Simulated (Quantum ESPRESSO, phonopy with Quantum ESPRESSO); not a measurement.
# GdP: vibrational entropy S against temperature, fitted and tested on a withheld row

System: GdP, 1 Gd and 1 P in the cell, space group Fm-3m. Cell as run: a = 3.992, b = 3.992, c = 3.992 Å, angles 60.0, 60.0, 60.0°, 2 atoms.

Method: DFT PBEsol, scalar-relativistic, plane waves, PseudoDojo norm-conserving, 4f in core pseudopotentials (Quantum ESPRESSO 7.5). Settings shared by all rows: cutoff 44 Ry, 10×10×10 k-mesh, Marzari-Vanderbilt occupations, smearing width 0.02 Ry, 2×2×2 q-mesh, acoustic sum rule “simple”, DOS mesh 14×14×14. The files freeze the 4f shell of Gd into the core, so its moment is left out. These are harmonic frequencies at zero temperature: anharmonic shifts and linewidths and thermal expansion are left out. Spin-orbit coupling is left out, which can matter for the heavy elements here. The 4f electrons are frozen in the core as for a trivalent ion, in files made for PBE, so their moments and any magnetic order are left out. The relaxation ran at 44 Ry, under the 52 Ry recommended for these files; the stress of so short a basis can leave the cell about one per cent too small.

Harmonic thermodynamic functions per atom, summed over the density of states scaled to three modes an atom; melting is ignored.

The table, with one value held back:

| temperature (K) | vibrational entropy S (J/mol-atom/K) |
| --- | --- |
| 0 | 0.00 |
| 50 | 2.63 |
| 100 | 9.69 |
| 200 | 22.28 |
| 300 | 31.31 |
| 400 | 38.08 |
| 500 | 43.46 |
| 600 | 47.90 |
| 700 | 51.68 |
| 800 | 54.97 |
| 900 | 57.88 |
| 1000 | ? |

Q: Fit the rows given and predict the vibrational entropy S at temperature = 1000 K.

**Law.** At high temperature the harmonic entropy is S = 3R [ln(T/θ₀) + 1] + b/T², with kθ₀ the geometric mean of ħω, so S − 3R ln T is a straight line in 1/T² (3R = 24.943 J/(mol K), T in K). Only rows from 300 K up are used. In symbols, S − 3R ln T = c0 + c1 (10⁴/T²), with vibrational entropy S in J/mol-atom/K.

**Fit.** Least squares on 7 rows: the means are 0.0413953 for 10⁴/T² and -111.547 for S − 3R ln T; the sums about the means are Sxx = 0.00744136 and Sxy = 0.0627856. So c1 = Sxy/Sxx = 8.4374 and c0 = -111.547 − c1 × 0.0413953 = -111.897.

```csv
temperature (K),10⁴/T²,S − 3R ln T,computed,fit,computed − fit
300,0.11111,-110.9617,31.31,31.312,-0.002
400,0.0625,-111.3675,38.08,38.078,0.002
500,0.04,-111.5535,43.46,43.454,0.006
600,0.027778,-111.6612,47.90,47.899,0.001
700,0.020408,-111.7262,51.68,51.681,-0.001
800,0.015625,-111.7669,54.97,54.972,-0.002
900,0.012346,-111.7949,57.88,57.882,-0.002
```

The intercept is 3R (1 − ln θ₀), so θ₀ = exp(1 − c0/3R) = 241 K, or 168 cm⁻¹.

**Prediction.** At temperature = 1000 K, 10⁴/T² = 0.01, the fit gives S − 3R ln T = -111.8126, so the law predicts 60.490 J/mol-atom/K. The computed value is 60.49 J/mol-atom/K, within one unit of its last digit of the prediction. The row lies beyond the fitted rows, so this is an extrapolation.

Measured cost of this study's runs, whether or not they are used above (PBEsol, GdP, 2 atoms, k-mesh 10×10×10, cutoff 44 Ry), on shared hosts:

| program | run | q-mesh | hardware | wall time |
| --- | --- | --- | --- | --- |
| Quantum ESPRESSO's pw.x | SCF | – | 4 MPI ranks of Arm Neoverse V1 | 6.2 s |
| Quantum ESPRESSO's ph.x | phonons by linear response | 2×2×2 | 4 MPI ranks of Arm Neoverse V1 | 4 min |
| Quantum ESPRESSO's matdyn.x | phonon density of states | 2×2×2 | 1 thread of Arm Neoverse V1 | 2.5 s |

Each time is that of one step. Some steps read the files of earlier runs, which need not all be listed here.

[Host names and launcher messages were left out of these logs when they were recorded.]

[Logs are printed without paths, hosts, clocks, repeated set-up lines and the standing remarks that a program may print on its own settings, such as how far it seeks lower states.]

[Hosts, paths, dates, database ids (printed as entryN), source tags and the programs' standing remarks are cut or masked in the printed files.]
